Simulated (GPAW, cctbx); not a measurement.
# ZnO: deformation density and structure factors from DFT

Question: by how much does bonding change the X-ray structure factors of ZnO, how firmly does DFT give the change, and what does a routine refinement make of it?

**Measured cell.** a = 3.251 Å, c = 5.208 Å, by powder XRD, Le Bail fit (“Effect of [OH-] linkages on luminescent properties of ZnO nanoparticles”, 2011, arxiv:1109.1625).

The structure was built from the wurtzite structure type, with a starting volume within about 10 % of a database entry's, and then relaxed; it need not be the stable form. All numbers below are calculated, apart from the measured values cited.

**1. Relax the structure**

The density hangs on the geometry, so cell and atoms are relaxed first, with the symmetry held. The cutoff is set higher than for the density because stress converges slowly with plane waves.

Settings: GPAW 26.7.0, PBE, 900 eV, 5×5×3 k-points (along the axes of the calculation cell), Fermi–Dirac width 0.05 eV, BFGS to 0.03 eV/Å.

```text
cell
1.0
     3.204689211    0.000000000    0.000000000
    -1.602344605    2.775342268    0.000000000
     0.000000000    0.000000000    5.136295275
Zn O
2 2
Direct
0.333333333 0.666666667 0.000000000
0.666666667 0.333333333 0.500000000
0.333333333 0.666666667 0.377000000
0.666666667 0.333333333 0.877000000
```

```console
$ OMP_NUM_THREADS=1 mpirun -n 4 gpaw python run.py > gpaw.log
```

```text
BFGS:    0      -18.379194        1.004331
BFGS:    1      -18.410424        0.850013
BFGS:    2      -18.507984        0.139291
BFGS:    3      -18.510288        0.090208
BFGS:    4      -18.511004        0.071051
BFGS:    5      -18.511639        0.030025
BFGS:    6      -18.511792        0.013051
cell  3.2856 3.2856 5.2859  90.00 90.00 120.00
volume 49.418 A^3, largest force 0.006 eV/A, largest stress 0.17 GPa
```

After 6 steps the volume has changed by +8.2 % and the energy by -0.133 eV; the largest stress left is 0.17 GPa. It took 32 s on 4 cores of Arm Neoverse V2 (shared host), peak memory 0.89 GiB.

Relaxed structure: P6_3mc (no. 186), a = 3.2856 Å, b = 3.2856 Å, c = 5.2859 Å, α = 90.00°, β = 90.00°, γ = 120.00°.

```csv
atom,mult.,x,y,z
Zn1,2,1/3,2/3,0.9985
O1,2,1/3,2/3,0.3785
```

The relaxed a is +1.1 % from the measured value and c +1.5 %; the calculation has no thermal expansion or zero-point motion.

**2. Density and charge transfer**

X-rays see the whole electron density, so the PAW density is rebuilt with its core regions. Subtracting spherical free atoms from the same code cancels the cores and leaves the deformation density Δρ, the part due to bonding.

Settings: PBE, 550 eV, 7×7×4 k-points (along the axes of the calculation cell), Fermi–Dirac width 0.05 eV; primitive cell of 4 atoms.

```console
$ OMP_NUM_THREADS=1 mpirun -n 4 gpaw python run.py > gpaw.log
```

```text
|iter:   1|       0s |  -21.163503 | +0.32 |       |
|iter:   2|       1s |  -20.277156 | -1.32 | -0.98 |
|iter:   3|       1s |  -18.131032 | -0.39 | -1.04 |
...
|iter:   8|       4s |  -18.124630c| -5.61 | -3.63 |
|iter:   9|       4s |  -18.124630c| -7.22 | -4.79c|
|iter:  10|       5s |  -18.124630c| -8.28c| -5.10c|
```

```text
grid (36, 36, 60)  electrons 76.000  moved by bonding 1.022 e
deformation density beyond 0.5 A of the nuclei: max 0.212, min -0.096 e/A^3
atom        x       y       z   Voronoi charge  moment
Zn1    0.3333  0.6667  0.9985      0.397       0.00
Zn2    0.6667  0.3333  0.4985      0.397       0.00
O 3    0.3333  0.6667  0.3785     -0.397       0.00
O 4    0.6667  0.3333  0.8785     -0.397       0.00
mean inner potential of superposed free atoms 15.322 V
total magnetic moment 0.000 muB
```

Deformation density in a plane through the shortest contact of the Zn atom at the origin, in 0.01 e/Å³ (clipped at ±99); x from -1.6 to 3.6 Å, y from 2.4 down to -2.4 Å:

```text
  4   9   9  12  10   5   0  -2  -2  -2  -2  -3  -3  -2   0   1
  9  20   .   .   9   6   0  -1  -2  -2  -2  -2  -2  -1  -1   0
  8  17   .   .  13   6   0  -1  -2  -1  -2  -2  -2  -2  -2  -1
  2   8  12  17  12   3  -2  -3  -1   0   0   0  -1  -2  -2  -2
 -1   1   3   1  -5  -7  -7  -3   1   5   6   8   6   0  -2  -2
 -2  -3  -5  -6   5   .  -6  -5   8  12   .  10  10   4  -1  -2
 -3  -4  -6   0   .   .   1  -5  13  18   .   .   9   5   0  -1
 -2  -3  -6  -6  -1   .  -5  -4   9  14   .  16  12   4  -1  -2
 -2  -3  -4  -6  -7  -5  -6  -3   2   7  11  13   6  -1  -3  -2
 -2  -2  -2  -3  -4  -4  -4  -3  -1  -1  -1  -6  -9  -7  -7  -2
 -3  -3  -2  -2  -2  -2  -2  -2  -3  -4  -6  -3   .   .  -7  -2
 -4  -4  -3  -2  -2  -2  -2  -2  -3  -4  -6  -1   .   .  -7  -1
 -4  -3  -2  -1  -1  -2  -2  -2  -2  -3  -6  -7  -3   0  -6  -2
```

Atoms in or within 0.15 Å of the plane: Zn (2.7, -1.9), Zn (0.0, 0.0), O (2.0, 0.0), O (-0.7, 1.9) Å. Dots mark points within about 0.45 Å of a nucleus; large values next to them are atomic features.

O gains most (-0.40 e) and Zn loses most (+0.40 e), as electronegativity suggests. Such charges fall far short of formal ones, since overlapping free atoms already put density on their neighbours. Along the shortest contact from the Zn atom at the map's origin, Zn–O at 2.00 Å, Δρ is +0.05 e/Å³ at the midpoint and highest, +0.21, 1.42 Å from Zn (points within 0.5 Å of a nucleus left out): little sits at the middle, as in a polar contact, whose build-up shifts to the more electronegative atom. At the midpoints of other shortest contacts it is +0.01 (Zn–Zn, 3.25 Å) and -0.04 (O–O, 3.25 Å) e/Å³. Point values carry grid noise of about 0.01 e/Å³. The run needed 10 iterations, 8.6 s.

**3. Structure factors**

The Fourier components of Δρ, added to those of the free atoms, give the static X-ray structure factors; the Mott–Bethe relation turns them into the Fourier components V of the potential that fast electrons feel.

```text
static structure factors of the conventional cell: F in electrons, V (Mott-Bethe) in volts
   h  k  l      d  |F| table  |F| free   |F| DFT   change   |V| free  |V| DFT  change %
   1  0  0  2.8454    31.202    31.122    31.422    0.300     5.165    4.940     -4.4
   0  0  2  2.6429    51.403    51.266    51.374    0.108     7.723    7.602     -1.6
   1  0  1  2.5055    35.600    35.512    35.169   -0.343     4.385    4.542      3.6
   1  0  2  1.9365    22.973    22.834    22.899    0.065     3.063    3.033     -1.0
   1  1  0  1.6428    49.220    48.925    49.110    0.186     6.777    6.731     -0.7
   1  0  3  1.4980    38.261    38.047    38.141    0.094     4.947    4.928     -0.4
   2  0  0  1.4227    22.451    22.342    22.350    0.008     2.940    2.938     -0.1
   1  1  2  1.3952    38.530    38.326    38.401    0.074     4.520    4.508     -0.3
   2  0  1  1.3738    28.214    28.040    28.162    0.122     2.651    2.630     -0.8
   0  0  4  1.3215    29.855    29.667    29.852    0.184     2.352    2.322     -1.3
   2  0  2  1.2527    17.886    17.815    17.845    0.030     2.019    2.017     -0.1
   1  0  4  1.1985    14.048    13.977    14.050    0.073     1.082    1.072     -0.9
   2  0  3  1.1069    30.577    30.522    30.583    0.061     3.557    3.551     -0.2
   2  1  0  1.0755    18.034    18.012    18.048    0.037     2.144    2.140     -0.2
```

The largest X-ray change is -0.34 e on 101, 1.0 % of |F|. For electrons V goes as (Z − F)/g², so a change of F counts against Z − F, which is small at low angle and wherever the atoms' terms cancel: |V| of 100 moves by -4.4 % (5.17 to 4.94 V) against +1.0 % in |F|. The tabulated Hartree–Fock atoms differ from the free DFT atoms by up to 0.30 e, so the choice of reference atom matters too.

**4. Which functional?**

The same geometry is run with other functionals, to see whether the bonding signal is larger than the spread between approximations. Free atoms are LDA for LDA and PBE otherwise; meta-GGAs and hybrids keep PBE cores. Any other changed setting is in the row's label.

```csv
run,ΔF 101 (e),ΔF 100 (e),ΔF 110 (e),q(O) (e),moved (e),time
PBE,-0.343,+0.300,+0.186,-0.397,1.022,8.6 s
LDA,-0.337,+0.268,+0.158,-0.382,0.968,7.8 s
RPBE,-0.344,+0.318,+0.203,-0.406,1.058,8.7 s
r2SCAN,-0.341,+0.332,+0.245,-0.429,1.140,17 s
PBE 300 eV,-0.274,+0.226,-0.014,-0.355,1.248,5.1 s
PBE 750 eV,-0.345,+0.300,+0.189,-0.396,1.021,12 s
PBE 3×3×2,-0.347,+0.311,+0.185,-0.403,1.043,5.2 s
PBE width 1.2 (unsound),-0.365,+0.224,+0.167,-0.378,0.925,8.6 s
```

At the base's settings ΔF(101) spans -0.344 to -0.337 e, a spread of 2 % of the PBE value; over the three listed reflections the spread is at most 47 %, so the sign holds and the size hangs on the functional. The run marked unsound (smearing far too wide) misses ΔF(101) by 0.022 e. Times are from shared hosts.

**5. What a spherical-atom refinement makes of it**

Routine crystallography fits spherical atoms. To see the bias, intensities are simulated from tabulated atoms plus the DFT change ΔF, so that bonding alone can misfit (1546 reflections of the full sphere, merged to the counts below, to 0.5 Å, 1.5 % proportional noise plus counting noise, assumed isotropic U as listed, Δρ smeared by the mean U) and refined with cctbx over different ranges.

```csv
range,data,R1,GooF,U Zn1 (true 0.006),U O1 (true 0.0089),largest shift (Å),"Δρ max, min (e/Å³)"
all data,192,0.0043,1.10,0.0060,0.0090,0.0003,"0.19, -0.14"
"low resolution, d > 0.84",47,0.0050,1.44,0.0061,0.0095,0.0004,"0.16, -0.09"
"high order, d < 0.75",127,0.0040,0.98,0.0060,0.0089,0.0002,"0.11, -0.07"
"occupancies free, d > 0.7",76,0.0043,1.11,0.0061,0.0104,0.0006,"0.16, -0.09"
```

With all data GooF is 1.10, diluted by the many high-angle data; the misfit shows at low resolution; the top residual peak, near noise level, lies 1.57 Å from Zn and 1.71 Å from O. No U is off by more than 3 s.u. at low resolution. With Zn1 held at 1 and the scale free, the other occupancies refine to O1 1.022(0.010), within three s.u. of full.

**6. Answer**

Bonding moves 1.02 e in the primitive cell of ZnO and changes the structure factors of the conventional cell in the table above by at most 0.34 e (101, 1.0 %). The shortest bond, Zn–O, has Δρ = +0.05 e/Å³ at its midpoint, low for a shared bond; with the charge transfer this is a polar contact. At the base's settings ΔF(101) spans -0.344 to -0.337 e, a spread of 2 % of the PBE value; over the three listed reflections the spread is at most 47 %, so the sign holds and the size hangs on the functional. With all data GooF is 1.10, diluted by the many high-angle data. Limits: static density, frozen cores, no spin–orbit coupling.

[Outputs are excerpts: Python notices, other lines and further rows are left out; steps that failed or that the build refused (PBEsol, TPSS) are not shown.]

[Logs are printed without paths, hosts, clocks, repeated set-up lines and the standing remarks that a program may print on its own settings, such as how far it seeks lower states.]
